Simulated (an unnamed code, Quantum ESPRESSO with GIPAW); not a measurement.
# From a shielding tensor to span, skew and asymmetry: 35Cl in SnCl2

A GIPAW calculation (PBEsol, plane-wave PAW, Quantum ESPRESSO with GIPAW in a patched development version; no macroscopic shape term) gives this shielding tensor, in ppm and Cartesian axes, for one Cl site of SnCl2 (atom 5; bound to Sn2; site symmetry m):

```
    519.09        0.00      -34.02
      0.00      674.70        0.00
     16.18        0.00      608.69
```

The cell is the Pnma form of a database entry, atoms relaxed, static and at 0 K, with no spin-orbit coupling beside its heavy atoms.

Reference lines, from the same functional and files: 35Cl: δ = (909.6 − σ) / 1.084, zero at aqueous Cl-, fitted to 5 measured values, from AlCl3, CuCl, KCl, LiCl and NaCl, with a scatter of 4.3 ppm r.m.s., with σ taken with the shape term of a sphere (9.7 ppm here). Kinds of site that fitted badly were split off after the misses were seen, so the scatter is that of the points kept.

**Task.** Find the isotropic shielding, the principal values, span and skew, and the reduced anisotropy and asymmetry, and turn them into shifts.

1. The isotropic value is a third of the trace: (519.09 + 674.70 + 608.69) / 3 = 600.8 ppm.

2. Line positions depend to first order on the symmetric part alone, (σ + σᵀ)/2. The antisymmetric part, at most 25.1 ppm here, drops out. Less the isotropic value, the symmetric part is

```
    -81.74        0.00       -8.92
      0.00       73.87        0.00
     -8.92        0.00        7.86
```

3. For this traceless matrix D, let p = tr(D²)/6 = 2060 and q = det(D)/2 = -26679. With φ = arccos(q / p^(3/2)) / 3 = 35.53°, the eigenvalues are 2√p cos(φ + 120°·m): 73.9, 8.7 and -82.6. So σ11 = 518.2, σ22 = 609.6 and σ33 = 674.7 ppm.

4. Span Ω = σ33 − σ11 = 156.5 ppm. Skew κ = 3(σ_iso − σ22)/Ω = -0.17.

5. In the Haeberlen order, zz is the value farthest from σ_iso (518.2), yy the nearest (609.6). The reduced anisotropy is σ_zz − σ_iso = -82.6 ppm and η = (σ_yy − σ_xx)/(σ_zz − σ_iso) = 0.79.

6. On the shift scale δ = (909.6 − σ − 9.7) / 1.084: δ_iso = 275.9 ppm, δ11 = 352.2, δ22 = 267.9, δ33 = 207.8 ppm. From the shielding alone, a static powder pattern of a rigid site has its edges at δ11 and δ33 and its peak at δ22; the quadrupolar coupling of this nucleus reshapes it and can swamp it. The line's scatter, 4.3 ppm, is the least error to expect on δ_iso. The slope was fitted to isotropic values, so its use on principal values is an assumption. The sphere's term is a rough estimate taken as isotropic; its anisotropy can move the principal values by a few ppm, most in hexagonal and trigonal cells, where this build's susceptibility is unreliable.

Wall times in the study that this comes from, which may hold more runs than are used here (PBEsol, SnCl2, 12 atoms, k-mesh 4×6×3, cutoff 55 Ry), all on 8 MPI ranks of Arm Neoverse V2, shared host:

| program | run | wall time |
| --- | --- | --- |
| Quantum ESPRESSO's pw.x | SCF | 65 s |
| Quantum ESPRESSO's gipaw.x | NMR shieldings | 15 min |

Each time is that of one step. Some steps read the files of earlier runs, which need not all be listed here.

[Banner, clock, file and message-heading lines were taken out of the pw.x and gipaw.x logs.]

[Logs are printed without paths, hosts, clocks, repeated set-up lines and the standing remarks that a program may print on its own settings, such as how far it seeks lower states.]

[Hosts, paths, dates, database ids (printed as entryN), source tags and the programs' standing remarks are cut or masked in the printed files.]

[This study's Quantum ESPRESSO runs used a patched development version (8.0dev).]
